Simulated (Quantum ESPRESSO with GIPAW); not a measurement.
**Solid-state NMR of SiO2 by GIPAW**

Wanted: NMR shieldings for each site of SiO2.

Program: Quantum ESPRESSO with GIPAW 8.0dev (patched build). Level of theory: DFT, PBEsol, plane-wave PAW (pslibrary 1.0.0 recipes), scalar-relativistic, GIPAW; a patched development version of the program. Results are calculated unless marked as measured.

### Step 1. The starting structure

Symmetry: P6_522, No. 179, hexagonal system. Conventional cell: a = 7.301 Å, b = 7.301 Å, c = 7.005 Å, α = 90.00°, β = 90.00°, γ = 120.00°. Si has 4 O at 1.60 Å nearest. Nearest to O lie 2 Si at 1.60 Å. O has 2 Si at 1.60 Å nearest. Farther neighbours and most contacts between anions are not listed.

The cell is a computed entry of the Materials Project; it need not be the form that is stable at ambient conditions.

This structure had its atoms relaxed beforehand (DFT, PBEsol, plane-wave PAW (pslibrary 1.0.0 recipes), Quantum ESPRESSO with GIPAW), starting from the database entry, since shieldings follow bond lengths closely.

### Step 2. The SCF step

First the ground state. The response equations take the occupied wavefunctions as exact, so conv_thr is set much tighter than for an energy. No empty states are asked for: the response is solved without them. The mesh has a spacing of 0.50 Å⁻¹ at most. The PAW files were made with ld1.x from the pslibrary 1.0.0 recipes, with GIPAW reconstruction switched on.

scf.in

```
&control
  calculation = 'scf'
  prefix = 'x'
  outdir = './tmp/'
  pseudo_dir = './'
/
&system
  ibrav = 0
  nat = 18
  ntyp = 2
  ecutwfc = 55
  ecutrho = 330
  nbnd = 48
/
&electrons
  conv_thr = 1.0d-10
  mixing_beta = 0.7
  electron_maxstep = 100
/
ATOMIC_SPECIES
  Si 28.085 Si.pbesol-n-kjpaw_psl.1.0.0-gipaw.UPF
  O 15.999 O.pbesol-n-kjpaw_psl.1.0.0-gipaw.UPF
CELL_PARAMETERS angstrom
  7.30055052 0.00000000 0.00000000
  -3.65027526 6.32246221 0.00000000
  0.00000000 0.00000000 7.00512373
ATOMIC_POSITIONS crystal
  Si 0.23289261 0.76710739 0.08333333
  Si 0.76710739 0.53421479 0.25000000
  Si 0.76710739 0.23289261 0.58333333
  Si 0.23289261 0.46578521 0.75000000
  Si 0.46578521 0.23289261 0.91666667
  Si 0.53421479 0.76710739 0.41666667
  O 0.68502338 -0.00000000 0.50000000
  O 0.38785499 0.61214501 0.58333333
  O 0.38785499 0.77570998 0.25000000
  O -0.00000000 0.31497662 0.66666667
  O 0.31497662 0.00000000 -0.00000000
  O 0.22429002 0.61214501 0.91666667
  O 0.61214501 0.22429002 0.75000000
  O 0.31497662 0.31497662 0.83333333
  O 0.68502338 0.68502338 0.33333333
  O 0.77570998 0.38785499 0.41666667
  O 0.00000000 0.68502338 0.16666667
  O 0.61214501 0.38785499 0.08333333
K_POINTS automatic
  2 2 2 1 1 1
```

On the command line:

```sh
$ mpirun -np 4 pw.x -nk 2 -in scf.in > scf.out
```

The log of the run:

```text
using ibrav=0 with symmetry is DISCOURAGED, use correct ibrav instead

     bravais-lattice index     =            0
     lattice parameter (alat)  =      13.7960  a.u.
     unit-cell volume          =    2181.9976 (a.u.)^3
     number of atoms/cell      =           18
     number of atomic types    =            2
     number of electrons       =        96.00
     number of Kohn-Sham states=           48
     kinetic-energy cutoff     =      55.0000  Ry
     charge density cutoff     =     330.0000  Ry
     scf convergence threshold =      1.0E-10
     mixing beta               =       0.7000
     number of iterations used =            8  plain     mixing
     Exchange-correlation= SLA-PW-PSX-PSC
                           (   1   4  10   8   0   0   0)
[...]
Si                4.00    28.08500     Si( 1.00)
     O                 6.00    15.99900     O ( 1.00)

     12 Sym. Ops. (no inversion) found (10 have fractional translation)
[...]
number of k points=     2
[...]
Dense  grid:   220799 G-vectors     FFT dimensions: (  80,  80,  90)

     Smooth grid:   120291 G-vectors     FFT dimensions: (  72,  72,  72)

     Check: negative core charge=   -0.000003

     Initial potential from superposition of free atoms

     starting charge      95.9967, renormalised to      96.0000
     Starting wfcs are   72 randomized atomic wfcs

     Self-consistent Calculation

     iteration #  1     ecut=    55.00 Ry     beta= 0.70
     Davidson diagonalization with overlap
     ethr =  1.00E-02,  avg # of iterations =  2.0

     total energy              =    -765.70317721 Ry
     estimated scf accuracy    <       5.73358309 Ry

     iteration #  2     ecut=    55.00 Ry     beta= 0.70
     Davidson diagonalization with overlap
     ethr =  5.97E-03,  avg # of iterations =  7.0

     total energy              =    -769.26811251 Ry
     estimated scf accuracy    <       1.85502698 Ry

     iteration #  3     ecut=    55.00 Ry     beta= 0.70
     Davidson diagonalization with overlap
     ethr =  1.93E-03,  avg # of iterations =  4.0

     total energy              =    -769.29953044 Ry
     estimated scf accuracy    <       0.58635845 Ry

[...]
c_bands:  3 eigenvalues not converged
[...]
total energy              =    -769.77276682 Ry
[...]
iteration # 30     ecut=    55.00 Ry     beta= 0.70
     Davidson diagonalization with overlap
     ethr =  1.09E-12,  avg # of iterations =  6.0

     total energy              =    -769.77276682 Ry
     estimated scf accuracy    <          3.3E-10 Ry

     iteration # 31     ecut=    55.00 Ry     beta= 0.70
     Davidson diagonalization with overlap
     ethr =  3.43E-13,  avg # of iterations =  4.0

     End of self-consistent calculation
     [one-electron energies left out]

!    total energy              =    -769.77276682 Ry
     total all-electron energy =     -5276.413231 Ry
     estimated scf accuracy    <          3.5E-12 Ry

     The total energy is the sum of the following terms:
     one-electron contribution =    -405.23031081 Ry
     hartree contribution      =     246.25086672 Ry
     xc contribution           =    -127.41930975 Ry
     ewald contribution        =    -166.03432426 Ry
     one-center paw contrib.   =    -317.33968873 Ry

     convergence has been achieved in  31 iterations
[...]
JOB DONE.
```

The job ended after 2 min (4 MPI ranks of Arm Neoverse V1, shared host; peak memory 1.3 GiB; 7.9 min of CPU time).

It converged in 31 cycles to an estimated accuracy of 4e-12 Ry, on 2 irreducible k-points.

### Step 3. GIPAW: job nmr

The job finds the current that a weak uniform field induces (applied as a long wave, q_gipaw) and the field that this current makes at each nucleus. On atoms with p or d valence electrons much of the paramagnetic part arises close to the nucleus, where the PAW partial waves rebuild the true states. pawproj makes the reconstruction use the PAW data sets' own projectors.

nmr.in

```
&inputgipaw
  job = 'nmr'
  prefix = 'x'
  tmp_dir = './tmp/'
  restart_mode = 'from_scratch'
  verbosity = 'low'
  q_gipaw = 0.01
  spline_ps = .true.
  conv_threshold = 1.0d-11
  use_nmr_macroscopic_shape = .false.
  pawproj(1) = .true.
  pawproj(2) = .true.
/
```

On the command line:

```sh
$ mpirun -np 4 gipaw.x -in nmr.in > nmr.out
```

The log of the run:

```text
[banner, memory and clock lines left out]
[a note of our patched build left out]

     Parallelizing q-star over 1 images

     IMPORTANT: XC functional enforced from input :
     Exchange-correlation= PBESOL
                           (   1   4  10   8   0   0   0)
     Any further DFT definition will be discarded
     Please, verify this is what you really want

     Check: negative core charge=   -0.000003
[...]
WARNING: some symmetry operations do not permute x, y and z, so the susceptibility and the shape term are
     wrong: all shieldings move alike (in wurtzite BN nosym gave 13 and 6 ppm more at 3 and 6 points an axis).
     Run pw.x with nosym, and raise the mesh until the susceptibility stays

     alpha_pv=     38.0233 eV

     spline_ps is .false., expect some extrapolation errors

     q-space interpolation up to    66.00 Rydberg

     GIPAW job: nmr
     NMR macroscopic correction: no
[...]
Computing the magnetic susceptibility     isolve=0    ethr=  0.1000E-10
     Starting from scratch
     k-point #    1 of     2      pool #  1    cpu time:       2.1
[...]
End of magnetic susceptibility calculation

     f-sum rule (1st term):
           -90.3403          0.0000          0.0000
            -0.0000        -90.3403          0.0000
             0.0000          0.0000        -90.3376

     f-sum rule (2nd term):
            -2.0768          0.0000         -0.0000
             0.0000         -2.0768         -0.0000
             0.0000          0.0000         -2.0783

     f-sum rule (should be   -92.4117):
           -92.4171          0.0000         -0.0000
            -0.0000        -92.4171         -0.0000
             0.0000          0.0000        -92.4159

[... susceptibilities left out ...]
     Contributions to the NMR chemical shifts: -------------------------------

     Macroscopic shape contribution in ppm:                    0.00
             0.0000          0.0000          0.0000
             0.0000          0.0000          0.0000
             0.0000          0.0000          0.0000

     Core contribution in ppm:

     Atom  1  Si  pos: ( -0.150661  0.664334  0.079961)  core sigma:         836.91
     Atom  2  Si  pos: (  0.500000  0.462644  0.239883)  core sigma:         836.91
     Atom  3  Si  pos: (  0.650661  0.201691  0.559728)  core sigma:         836.91
     Atom  4  Si  pos: (  0.000000  0.403382  0.719650)  core sigma:         836.91
     Atom  5  Si  pos: (  0.349339  0.201691  0.879572)  core sigma:         836.91
     Atom  6  Si  pos: (  0.150661  0.664334  0.399806)  core sigma:         836.91
     Atom  7  O   pos: (  0.685023  0.000000  0.479767)  core sigma:         270.50
     Atom  8  O   pos: (  0.081782  0.530133  0.559728)  core sigma:         270.50
     Atom  9  O   pos: (  0.000000  0.671785  0.239883)  core sigma:         270.50
     Atom 10  O   pos: ( -0.157488  0.272778  0.639689)  core sigma:         270.50
     Atom 11  O   pos: (  0.314977  0.000000  0.000000)  core sigma:         270.50
     Atom 12  O   pos: ( -0.081782  0.530133  0.879572)  core sigma:         270.50
     Atom 13  O   pos: (  0.500000  0.194241  0.719650)  core sigma:         270.50
     Atom 14  O   pos: (  0.157488  0.272778  0.799611)  core sigma:         270.50
     Atom 15  O   pos: (  0.342512  0.593248  0.319845)  core sigma:         270.50
     Atom 16  O   pos: (  0.581782  0.335892  0.399806)  core sigma:         270.50
     Atom 17  O   pos: ( -0.342512  0.593248  0.159922)  core sigma:         270.50
     Atom 18  O   pos: (  0.418218  0.335892  0.079961)  core sigma:         270.50

     Bare contribution in ppm:

     Atom  1  Si  pos: ( -0.150661  0.664334  0.079961)  bare sigma:         -24.21
[...]
Atom  2  Si  pos: (  0.500000  0.462644  0.239883)  bare sigma:         -24.21
[...]
Atom  3  Si  pos: (  0.650661  0.201691  0.559728)  bare sigma:         -24.21
[...]
Atom  4  Si  pos: (  0.000000  0.403382  0.719650)  bare sigma:         -24.21
[...]
Atom  5  Si  pos: (  0.349339  0.201691  0.879572)  bare sigma:         -24.21
[...]
Atom  6  Si  pos: (  0.150661  0.664334  0.399806)  bare sigma:         -24.21
[...]
Atom  7  O   pos: (  0.685023  0.000000  0.479767)  bare sigma:          64.58
[...]
Atom  8  O   pos: (  0.081782  0.530133  0.559728)  bare sigma:          64.19
[...]
Atom  9  O   pos: (  0.000000  0.671785  0.239883)  bare sigma:          64.19
[...]
Atom 10  O   pos: ( -0.157488  0.272778  0.639689)  bare sigma:          64.58
[...]
Atom 11  O   pos: (  0.314977  0.000000  0.000000)  bare sigma:          64.58
[...]
Atom 12  O   pos: ( -0.081782  0.530133  0.879572)  bare sigma:          64.19
[...]
Atom 13  O   pos: (  0.500000  0.194241  0.719650)  bare sigma:          64.19
[...]
Atom 14  O   pos: (  0.157488  0.272778  0.799611)  bare sigma:          64.58
[...]
Atom 15  O   pos: (  0.342512  0.593248  0.319845)  bare sigma:          64.58
[...]
Atom  5  Si  pos: (  0.349339  0.201691  0.879572)  para_oo sigma:          -3.91
[...]
Atom  6  Si  pos: (  0.150661  0.664334  0.399806)  para_oo sigma:          -3.91
[...]
Atom  7  O   pos: (  0.685023  0.000000  0.479767)  para_oo sigma:          -2.26
[...]
Atom  8  O   pos: (  0.081782  0.530133  0.559728)  para_oo sigma:          -2.18
[...]
Atom  9  O   pos: (  0.000000  0.671785  0.239883)  para_oo sigma:          -2.18
[...]
Atom 10  O   pos: ( -0.157488  0.272778  0.639689)  para_oo sigma:          -2.26
[...]
Atom 11  O   pos: (  0.314977  0.000000  0.000000)  para_oo sigma:          -2.26
[...]
Atom 12  O   pos: ( -0.081782  0.530133  0.879572)  para_oo sigma:          -2.18
[...]
Atom 13  O   pos: (  0.500000  0.194241  0.719650)  para_oo sigma:          -2.18
[...]
Atom 14  O   pos: (  0.157488  0.272778  0.799611)  para_oo sigma:          -2.26
[...]
Atom 15  O   pos: (  0.342512  0.593248  0.319845)  para_oo sigma:          -2.26
[...]
Atom 16  O   pos: (  0.581782  0.335892  0.399806)  para_oo sigma:          -2.18
[...]
Atom 17  O   pos: ( -0.342512  0.593248  0.159922)  para_oo sigma:          -2.26
[...]
Atom 18  O   pos: (  0.418218  0.335892  0.079961)  para_oo sigma:          -2.18
[...]
Paramagnetic US L_R Q_R contribution in ppm:

     Atom  1  Si  pos: ( -0.150661  0.664334  0.079961)  para_lq sigma:           2.89
[...]
Atom  2  Si  pos: (  0.500000  0.462644  0.239883)  para_lq sigma:           2.89
[...]
Atom  3  Si  pos: (  0.650661  0.201691  0.559728)  para_lq sigma:           2.89
[...]
Atom  4  Si  pos: (  0.000000  0.403382  0.719650)  para_lq sigma:           2.89
[...]
Atom  5  Si  pos: (  0.349339  0.201691  0.879572)  para_lq sigma:           2.89
[...]
Atom  6  Si  pos: (  0.150661  0.664334  0.399806)  para_lq sigma:           2.89
[...]
Atom  7  O   pos: (  0.685023  0.000000  0.479767)  para_lq sigma:        -201.84
[...]
Atom  8  O   pos: (  0.081782  0.530133  0.559728)  para_lq sigma:        -202.27
[...]
Atom  9  O   pos: (  0.000000  0.671785  0.239883)  para_lq sigma:        -202.27
[...]
Atom 10  O   pos: ( -0.157488  0.272778  0.639689)  para_lq sigma:        -201.84
[...]
Atom 11  O   pos: (  0.314977  0.000000  0.000000)  para_lq sigma:        -201.84
[...]
Atom 12  O   pos: ( -0.081782  0.530133  0.879572)  para_lq sigma:        -202.27
[...]
Atom 13  O   pos: (  0.500000  0.194241  0.719650)  para_lq sigma:        -202.27
[...]
Atom 14  O   pos: (  0.157488  0.272778  0.799611)  para_lq sigma:        -201.84
[...]
Atom 15  O   pos: (  0.342512  0.593248  0.319845)  para_lq sigma:        -201.84
[...]
Atom 16  O   pos: (  0.581782  0.335892  0.399806)  para_lq sigma:        -202.27
[...]
Atom 17  O   pos: ( -0.342512  0.593248  0.159922)  para_lq sigma:        -201.84
[...]
Atom 18  O   pos: (  0.418218  0.335892  0.079961)  para_lq sigma:        -202.27
[...]
Total NMR chemical shifts in ppm: ---------------------------------------
     (adopting the Simpson convention for anisotropy and asymmetry)-----------

     Atom  1  Si  pos: ( -0.150661  0.664334  0.079961)  Total sigma:         450.68
           451.2167          1.2916         -2.8595
             1.2916        452.7082         -4.9529
            -0.7478         -1.2952        448.1287

     Si      1    anisotropy:      6.89    eta:    0.9070
[...]
Atom  2  Si  pos: (  0.500000  0.462644  0.239883)  Total sigma:         450.68
[... its tensor is left out ...]
     Atom  3  Si  pos: (  0.650661  0.201691  0.559728)  Total sigma:         450.68
[... its tensor is left out ...]
     Atom  4  Si  pos: (  0.000000  0.403382  0.719650)  Total sigma:         450.68
[... its tensor is left out ...]
     Atom  5  Si  pos: (  0.349339  0.201691  0.879572)  Total sigma:         450.68
[... its tensor is left out ...]
     Atom  6  Si  pos: (  0.150661  0.664334  0.399806)  Total sigma:         450.68
[... its tensor is left out ...]
     Atom  7  O   pos: (  0.685023  0.000000  0.479767)  Total sigma:         220.69
           189.8709         -0.0000         -0.0000
            -0.0000        270.5559         33.4883
             0.0000         33.5124        201.6327

     O       7    anisotropy:     95.20    eta:    0.0290
[...]
Atom  8  O   pos: (  0.081782  0.530133  0.559728)  Total sigma:         219.61
           197.9595         20.5216        -24.3751
            20.5216        221.6558        -42.2189
           -24.3144        -42.1137        239.2198

     O       8    anisotropy:     98.29    eta:    0.0225
[...]
Atom  9  O   pos: (  0.000000  0.671785  0.239883)  Total sigma:         219.61
[... its tensor is left out ...]
     Atom 10  O   pos: ( -0.157488  0.272778  0.639689)  Total sigma:         220.69
[... its tensor is left out ...]
     Atom 11  O   pos: (  0.314977  0.000000  0.000000)  Total sigma:         220.69
[... its tensor is left out ...]
     Atom 12  O   pos: ( -0.081782  0.530133  0.879572)  Total sigma:         219.61
[... its tensor is left out ...]
     Atom 13  O   pos: (  0.500000  0.194241  0.719650)  Total sigma:         219.61
[... its tensor is left out ...]
     Atom 14  O   pos: (  0.157488  0.272778  0.799611)  Total sigma:         220.69
[... its tensor is left out ...]
     Atom 15  O   pos: (  0.342512  0.593248  0.319845)  Total sigma:         220.69
[... its tensor is left out ...]
     Atom 16  O   pos: (  0.581782  0.335892  0.399806)  Total sigma:         219.61
[... its tensor is left out ...]
     Atom 17  O   pos: ( -0.342512  0.593248  0.159922)  Total sigma:         220.69
[... its tensor is left out ...]
     Atom 18  O   pos: (  0.418218  0.335892  0.079961)  Total sigma:         219.61
[... its tensor is left out ...]
```

It took 6.9 min on 4 MPI ranks; peak memory 1.1 GiB.

The f-sum rule is met to 0.0054 of 92.4 (0.006 %). Converged shieldings require that this miss be small, but a small miss does not prove them. gipaw.x warns that with these symmetry operations the susceptibility and the shape term are unreliable; the other terms are not touched.

From the symmetric part of each tensor, with principal values σ11 ≤ σ22 ≤ σ33: σ_iso is their mean, the span is σ33 − σ11 and the skew 3(σ_iso − σ22)/span. (gipaw.x prints an anisotropy in another convention.)

```tsv
site	atom no.	atoms in cell	σ_iso (ppm)	span (ppm)	skew
Si	1	6	450.7	9.0	0.07
O(1)	7	6	220.7	96.1	0.96
O(2)	8	6	219.6	99.0	0.97
```

The macroscopic shape term is switched off. For a spherical sample the valence susceptibility of this run would add about 6 ppm to every site, a rough estimate, since the susceptibility converges slowly and lacks part of the PAW terms, above all in hexagonal and trigonal cells. Differences within the crystal don't depend on it, but shieldings of different compounds can't be compared to better than a few ppm without it.

In this run the largest span is that of O(2) (site symmetry 2), with principal values 186.1, 187.6 and 285.1 ppm.

How the isotropic values are made up (ppm). The core part is that of the free atom's core; bare is the current of the smooth valence states; the last two are what the PAW spheres add to the diamagnetic and the paramagnetic current:

```tsv
site	core	bare	reconstruction, dia	reconstruction, para
Si	836.9	-24.2	1.9	-363.9
O(1)	270.5	64.6	18.7	-133.1
O(2)	270.5	64.2	18.8	-133.8
```

17O also has a quadrupolar coupling here. It is not given: on PAW files the efg job of this gipaw.x leaves out the augmentation charge of neighbouring atoms and can miss by tens of per cent.

### Step 4. Sites, surroundings and shifts

Covalently bonded atoms count as neighbours within 1.18 times the sum of their radii. Otherwise a cation's neighbours lie within 1.2 times its shortest bond (1.3 for large cations, each anion's radius taken off where they differ), and an anion's are the cations that count it.

```tsv
site	atom no.	atoms in cell	surroundings	bonds (Å)	σ_iso (ppm)
Si	1	6	SiO4, Q4	1.604	450.7
O(1)	7	6	bridging Si-O-Si, 162°	1.604	220.7
O(2)	8	6	bridging Si-O-Si, 176°	1.605	219.6
```

The 2 O sites spread over 1.1 ppm in shielding, from O(2) (least shielded) to O(1).

### Step 5. What the settings change

Each row names what was changed: another functional shows how far the paramagnetic term hangs on the exchange-correlation form.

Changes of σ_iso (ppm) against the run above (PBEsol, cutoffs 55 and 330 Ry, mesh 2×2×2, 36 min). Times are CPU times of pw.x and gipaw.x together, on 4 MPI ranks of Arm Neoverse V1, shared host; on a shared host they are rough.

```tsv
run	CPU time	f-sum miss	Si	O(1)	O(2)
PBE	34 min	0.0053	+4.3	+4.3	+4.4
```

### Step 6. Summary of results

```
29Si shielding without shape term : 450.7 ppm
17O shielding without shape term  : 219.6, 220.7 ppm
```

In words: 29Si has one site (SiO4, Q4), with isotropic shielding 450.7 ppm (shape term left out). A shift needs a reference, δ = σ_ref − σ, fixed on measured compounds; for 29Si of this kind at this level too few were at hand, or they scattered too widely about a line, so none is given. A finer mesh and a higher cutoff were not carried through on these files. The largest change with the functional is 4.4 ppm in absolute shielding; part of that drops out once each functional has its own reference line. This build of gipaw.x prints that it is not audited and that its numbers are no references by themselves. It also reports spline_ps as false although the input sets it; why was not traced. pw.x warned of eigenvalues not converged in some cycles of 1 ground-state run, which then met the threshold.

[Banner, clock, file and message-heading lines were taken out of the pw.x and gipaw.x logs.]

[Logs are printed without paths, hosts, clocks, repeated set-up lines and the standing remarks that a program may print on its own settings, such as how far it seeks lower states.]

[Hosts, paths, dates, database ids (printed as entryN), source tags and the programs' standing remarks are cut or masked in the printed files.]

[Where no reference line passes its bar on scatter, no shift is given, so a measured shift of this compound may stand uncompared.]
